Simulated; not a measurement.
# LiGaO2 (Pna2_1): how G0W0 depends on its starting point, part 2 of 2

One-shot GW is not self-consistent; how far does the start matter for LiGaO2 (Pna2_1)?

G0W0 on several functionals, plane waves, PAW. Known limits of the many-body steps: not at the basis limit; no spin-orbit coupling; coarse k mesh.

So far. Step 2 (G0W0 on LDA): The gap on the mesh goes from 3.36 eV to 5.61 eV, a correction of +2.25 eV. Between the two edge states, bare exchange in place of the xc potential would open the gap by 9.97 eV, and correlation takes back 7.72 eV.

In doubt: masses and optical values from hybrid runs of this build are listed as unsure (step 4), which bears on the screening that GW takes from such a start.

### Step 3. G0W0 on r2SCAN

The same correction from a different start measures what one shot leaves open.

This step: G0W0 on r2SCAN, plane waves, PAW; PAW set soft_1.

input.yaml

```yaml
crystal:
  lattice:
    - [5.395, 0.0, 0.0]
    - [0.0, 6.367, 0.0]
    - [0.0, 0.0, 5.005]
  atoms:
    - { symbol: Li, position: [0.418, 0.128, 0.51] }
    - { symbol: Li, position: [0.582, 0.872, 0.01] }
    - { symbol: Li, position: [0.082, 0.628, 0.01] }
    - { symbol: Li, position: [0.918, 0.372, 0.51] }
    - { symbol: Ga, position: [0.08226, 0.12627, 0.0] }
    - { symbol: Ga, position: [0.91774, 0.87373, 0.5] }
    - { symbol: Ga, position: [0.41774, 0.62627, 0.5] }
    - { symbol: Ga, position: [0.58226, 0.37373, 0.0] }
    - { symbol: O, position: [0.0682, 0.1117, 0.3695] }
    - { symbol: O, position: [0.9318, 0.8883, 0.8695] }
    - { symbol: O, position: [0.4318, 0.6117, 0.8695] }
    - { symbol: O, position: [0.5682, 0.3883, 0.3695] }
    - { symbol: O, position: [0.4069, 0.1376, 0.8937] }
    - { symbol: O, position: [0.5931, 0.8624, 0.3937] }
    - { symbol: O, position: [0.0931, 0.6376, 0.3937] }
    - { symbol: O, position: [0.9069, 0.3624, 0.8937] }
kpoints:
  mp_grid: { grid: [4, 2, 4] }
hamiltonian:
  xc: r2scan
  pseudopotentials: { kind: paw, paw: { folder: soft_1 } }
scf:
  occupations: { method: fixed }
gw:
  n_empty_bands: 942
  ecut_chi: 180.0
  qp_bands: [v4, c4]
  qp_kpoints: band_edges
  screening: { model: contour_deformation }
```

Started as:

```bash
> dft run input.yaml --threads 3 --pin off --max-ram 92160MiB --backend cuda --events-out ev --progress --plain --runs-dir out --devices 1 --max-vram 13GiB
```

Numbers of over 12 decimals in the logs are rounded to 6 here.

What it wrote:

```text
GPUs: using 1 of 1 available (devices: 1).
[...]
GPU FFT provider: cuFFT
GPU libraries: cuBLAS 13.8.2, cuFFT 12.4.0, cuSOLVER 12.3.4
Crystal: 16 atoms, lattice volume = 171.922 Å³
Basis set: ecut = 500 eV, 4363 PW (Γ), exchange–correlation on 160×192×160 points (64 copies of the dense FFT grid, shifted against one another)
Bands: 72, of which v1, the nominal top of the filled ones, is band 56 counted from 1 (55 counted from 0)
Symmetry: 4 space group operations
[...]
k-points: 18 of 32 (time reversal used)
[...]
GPU buffer pool allocated for 76800 grid points (all kernels)
[...]
SCF iter   1: F=—  HF=-20548.399152 eV  |F-HF|=—  |Δ(HF+E_count)|=         —  Δρ=1.26e-1  dr2=1.38e1  dr2_τ=8.44e-1  ethr=3.10e-3  ⟨swp⟩=4.4  Hψ=4631  notcnv=0  defer=237
[...]
SCF iter  10: F=-20544.924490 eV  HF=-20544.924490 eV  |F-HF|=2.04e-9  |Δ(HF+E_count)|=   5.55e-8  Δρ=1.90e-6  dr2=4.47e-9  dr2_τ=4.91e-10  ethr=8.93e-11  ⟨swp⟩=1.0  Hψ=3153  notcnv=0
SCF 1 converged in 10 iterations: F = -20544.924490 eV  dr2 = 4.47e-9
[...]
NSCF: frozen V_eff on 18 k-points
[...]
G₀W₀ screening: q 1/18
[... further progress lines ...]
SCF converged after 10 iterations
Free energy (F): -20544.924490 eV
[...]
Internal energy: -20544.924490 eV  (E = F + TS)
E sigma→0 (E₀):  -20544.924490 eV
Fermi energy:    4.304519 eV
[...]
--- Band table (eV; the first three rows and the last of 18) ---
  k-point 0: bands = [... 52 lower, 3.8272, 4.2435, 4.2736, 4.3045, 8.3555, 11.7700, 12.2583, 13.2471, ... 12 higher]
  k-point 1: bands = [... 52 lower, 3.8793, 3.8855, 4.1560, 4.2010, 9.1228, 11.4661, 11.9859, 13.0316, ... 12 higher]
  k-point 2: bands = [... 52 lower, 3.9709, 3.9709, 4.0292, 4.0292, 10.5161, 10.5161, 12.3289, 12.3289, ... 12 higher]
  k-point 17: bands = [... 52 lower, 3.8152, 3.8152, 3.8362, 3.8362, 11.8425, 11.8425, 11.9480, 11.9480, ... 12 higher]
[...]
0    53      3.8272   -26.5352     4.3943   -21.0075  0.7769     2.6773     2.6938  root
     0    54      4.2435   -27.7783     4.1167   -22.6131  0.7837     3.1827     3.1950  root
     0    55      4.2736   -27.7815     4.0742   -22.6779  0.7845     3.2325     3.2442  root
     0    56      4.3045   -27.7194     4.0758   -22.6226  0.7843     3.2721     3.2836  root
     0    57      8.3555    -9.7940    -3.3747   -14.0551  0.8437     9.2467     9.2419  root
     0    58     11.7700   -10.9336    -4.1408   -16.3139  0.8280    13.0235    13.0095  root
     0    59     12.2583   -11.3542    -4.2552   -16.9213  0.8209    13.5876    13.5702  root
     0    60     13.2471    -7.3114    -3.9472   -12.0873  0.8392    14.0821    14.0757  root
[...]
17    57     11.8425   -10.0124    -4.0225   -15.1652  0.8276    12.9849    12.9729  root
    17    58     11.8425   -10.0124    -4.0225   -15.1652  0.8276    12.9849    12.9729  root
    17    59     11.9480   -10.0468    -4.0212   -15.2153  0.8265    13.1078    13.0952  root
    17    60     11.9480   -10.0468    -4.0212   -15.2153  0.8265    13.1078    13.0952  root
```

Wall time 2.6 min (1 × NVIDIA H100 80GB HBM3 (shared by 6 runs) with 3 threads of AMD EPYC 7R13 (Zen 3), shared host); peak memory 5.4 GiB; 4.3 min of CPU time.

Numbers from this step:

```
bands summed                                 : 998
RPA ε∞ on this mesh (eigenvalues)            : 2.850, 2.892, 2.914
plane waves in the screening matrix          : 929
q-points in the mesh                         : 32
G0W0 gap on the mesh                         : 5.958 eV
k of the valence top                         : 0, 0, 0
k of the conduction bottom                   : 0, 0, 0
starting gap on the mesh                     : 4.051 eV
Z at the valence top                         : 0.7843
Z at the conduction bottom                   : 0.8437
least direct G0W0 gap on the computed points : 5.958 eV
```

Against the run with 4×2×4 mesh, 942 empty bands, screening to 180 eV, PAW set soft_1 files on LDA, the gap moves by +0.35 eV, while the start moved by +0.69 eV.

### Step 4. G0W0 on HSE06

This step: G0W0 on HSE06, plane waves, PAW; PAW set soft_1.

Changes to input.yaml since step 3:

```diff
@@ -25,3 +25,3 @@
 hamiltonian:
-  xc: r2scan
+  xc: hse06
   pseudopotentials: { kind: paw, paw: { folder: soft_1 } }
```

What it wrote:

```text
GPUs: using 1 of 1 available (devices: 1).
[...]
davidson cushion auto → on  (no smearing: the cushion is to keep the highest requested band from converging to the state above it; pin scf.eigensolver.cushion to override)
[...]
GPU FFT provider: cuFFT
GPU libraries: cuBLAS 13.8.2, cuFFT 12.4.0, cuSOLVER 12.3.4
Crystal: 16 atoms, lattice volume = 171.922 Å³
Basis set: ecut = 420 eV, 3371 PW (Γ)
[...]
0    59     12.7394   -10.9586    -4.0487   -16.0361  0.8404    13.7756    13.7682  root
     0    60     13.5857    -6.9995    -3.7765   -11.4357  0.8572    14.2483    14.2453  root
[...]
17    57     12.2723    -9.5265    -3.8310   -14.2265  0.8469    13.1464    13.1414  root
    17    58     12.2723    -9.5265    -3.8310   -14.2265  0.8469    13.1464    13.1414  root
    17    59     12.3826    -9.5334    -3.8273   -14.2402  0.8462    13.2672    13.2621  root
    17    60     12.3826    -9.5334    -3.8273   -14.2402  0.8462    13.2672    13.2621  root
[key lines of the parts left out:]
Free energy (F): -20503.977332 eV
Fermi energy:    3.519030 eV
```

Run time: 5.4 min. Hardware: 1 × NVIDIA H100 80GB HBM3 (shared by 6 runs) with 3 threads; peak memory 5.4 GiB.

Numbers from this step:

```yaml
bands_summed: 998
rpa_eps_infinity_on_this_mesh_eigenvalues: 2.600, 2.639, 2.652
plane_waves_in_the_screening_matrix: 929
g0w0_gap_on_the_mesh: 6.467 eV
k_of_the_valence_top: 0, 0, 0
k_of_the_conduction_bottom: 0, 0, 0
starting_gap_on_the_mesh: 5.173 eV
least_direct_g0w0_gap_on_the_computed_points: 6.467 eV
```

Against the run with 4×2×4 mesh, 942 empty bands, screening to 180 eV, PAW set soft_1 files on r2SCAN, the gap moves by +0.51 eV, while the start moved by +1.12 eV.

### Step 5. Side by side

All on the 4×2×4 mesh with 942 empty bands and screening to 180 eV. Times are wall times on 1 × NVIDIA H100 80GB HBM3 (shared by 6 runs) with 3 threads of AMD EPYC 7R13 (Zen 3), shared host, good to a factor of about two.

```
 start  starting gap (eV)  shift (eV)  G0W0 gap (eV)  RPA ε∞ (harmonic mean)  Z (valence, conduction)     time
   LDA               3.36       +2.25           5.61                    3.23               0.77, 0.83  2.7 min
r2SCAN               4.05       +1.91           5.96                    2.89               0.78, 0.84  2.6 min
 HSE06               5.17       +1.29           6.47                    2.63               0.81, 0.86  5.4 min
```

The parts of the quasiparticle energy at the two band edges (eV; QP = start + Σx + Σc − Vxc):

```
   run               edge  start      Σx     Σc     Vxc     Z    QP
   LDA        valence top   4.34  -27.58   4.25  -22.22  0.77  3.23
   LDA  conduction bottom   7.71  -10.37  -3.47  -14.98  0.83  8.84
r2SCAN        valence top   4.30  -27.72   4.08  -22.62  0.78  3.28
r2SCAN  conduction bottom   8.36   -9.79  -3.37  -14.06  0.84  9.24
 HSE06        valence top   3.52  -27.53   3.74  -23.21  0.81  2.94
 HSE06  conduction bottom   8.69   -9.49  -3.31  -13.51  0.86  9.40
```

For a hybrid start, Vxc holds its share of exact exchange.

### Step 6. What came out

```json
{"G0W0@LDA": "5.61 eV (start 3.36 eV)", "G0W0@r2SCAN": "5.96 eV (start 4.05 eV)", "G0W0@HSE06": "6.47 eV (start 5.17 eV)", "known limits": "not at the basis limit; no spin-orbit coupling; coarse k mesh"}
```

In words: The starting gaps span 1.81 eV and the G0W0 gaps 0.85 eV. Between LDA and HSE06, 0.85 eV of the 1.81 eV survives, 47 %. HSE06 screens less than LDA (ε∞ 2.63 against 3.23). Of the 0.85 eV by which its G0W0 gap is higher, the correlation part gives +0.67 eV, and exchange with the one-particle terms, which follow the orbitals, +0.18 eV. The smallest correction, +1.29 eV, is on HSE06, the start nearest to reproducing itself. Bands and cutoff are finite, so the gap is not at the basis limit. The miss can reach some tenths of an eV and take either sign; the mesh is an error of its own. The 4×2×4 mesh is coarse for this cell (its supercell is 13 Å along the shortest edge). The RPA ε∞ on it, from the LDA start, is 3.19, 3.24 and 3.27; such meshes misread the long-range screening, most where the gap is narrow. The many-body steps are scalar-relativistic: spin-orbit coupling is not in them.

[Paths, hosts, dates, memory and timing lines, banners, echoed tables and standing remarks are left out of the program output.]

[Logs are printed without paths, hosts, clocks, repeated set-up lines and the standing remarks that a program may print on its own settings, such as how far it seeks lower states.]

[Runs of the session that timed out or met a known fault of the program may be left out.]

[Cells called generated may have been cut or substituted from an entry of the Crystallography Open Database or the Materials Project.]

[Hosts, paths, dates, database ids (printed as entryN), source tags and the programs' standing remarks are cut or masked in the printed files.]
